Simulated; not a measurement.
# Si2Mo (I4/mmm): pressure against volume, fitted and tested on a withheld row

The database entry behind the starting cell is an old determination (1927), so it need not match the best structure at ambient conditions.

System: Si2Mo (I4/mmm), 2 Si and 1 Mo in the cell. From the study “Si2Mo (I4/mmm): zone-centre modes under pressure”.

Method: DFT PBEsol, scalar-relativistic, plane waves, PAW; PAW set soft_1. Settings shared by all rows: cutoff 420 eV. The PAW files were made for PBE; the program adapts parts of them to the functional of the run, but their partial waves stay those of PBE, an approximation that was not tested in this session. Only the zone centre was solved, so an instability at another wavevector cannot show here.

Each row is one cell with its response, relaxed at fixed volume as far as symmetry leaves anything free; energies are extrapolated to zero smearing, and E0 is that at rest; shape and atoms are relaxed in each cell where symmetry leaves them free; all runs use 20×20×20 k points and Methfessel-Paxton smearing of 0.2 eV.

Results; the value marked ? is withheld:

```
volume (Å³/atom)  pressure (GPa)
          11.941           29.00
          12.206           21.89
          12.472           15.50
          12.737            9.77
          13.003               ?
          13.135            2.25
          13.268            0.00
          13.533           -4.15
          13.799           -7.87
          14.064          -11.21
```

Choose a law, fit it, and give the withheld pressure (volume = 13.003 Å³/atom).

**Law.** The bulk modulus is B = −dP/d ln V, and it changes with volume, so the pressure is fitted as a parabola in u = ln(V/13.135). In symbols, P = c0 + c1 u + c2 u², with pressure in GPa.

**Fit.** Least squares on 9 rows gives c0 = 2.2248, c1 = -230.853 and c2 = 517.05.

```
volume (Å³/atom)          u  computed      fit  computed − fit
          11.941  -0.095303     29.00   28.922           0.078
          12.206  -0.073353     21.89   21.941          -0.051
          12.472  -0.051794     15.50   15.569          -0.069
          12.737  -0.030769      9.77    9.817          -0.047
          13.135          0      2.25    2.225           0.025
          13.268   0.010075      0.00   -0.048           0.048
          13.533   0.029851     -4.15   -4.206           0.056
          13.799   0.049316     -7.87   -7.902           0.032
          14.064   0.068338    -11.21  -11.137          -0.073
```

At V = 13.135, where u = 0, the slope gives B = −dP/d ln V = 231 GPa. The fit crosses zero pressure at u = 0.00985, V = 13.27 Å³/atom.

**Prediction.** At volume = 13.003 Å³/atom, u = -0.0101, so the law predicts 4.609 GPa. The computed value is 4.62 GPa, 0.011 above the prediction. The row lies between fitted rows, so this is an interpolation. The miss is smaller than the rms residual of the fit, 0.056.

Wall times in the study that this comes from, which may hold more runs than are used here (PBEsol, Si2Mo, 3 atoms, cutoff 420 eV), all on 4 threads of AMD EPYC 9B45 (Zen 5), shared host:

| run | k-mesh | runs | wall time |
| --- | --- | --- | --- |
| cell relaxation | 18×18×18 | 1 | 8.3 s |
| cell relaxation | 20×20×20 | 10 | 8.4 to 11 s each |
| DFPT phonons | 20×20×20 | 10 | 30 to 33 s each |

[Logs are printed without paths, hosts, clocks, repeated set-up lines and the standing remarks that a program may print on its own settings, such as how far it seeks lower states.]

[Hosts, paths, dates, database ids (printed as entryN), source tags and the programs' standing remarks are cut or masked in the printed files.]
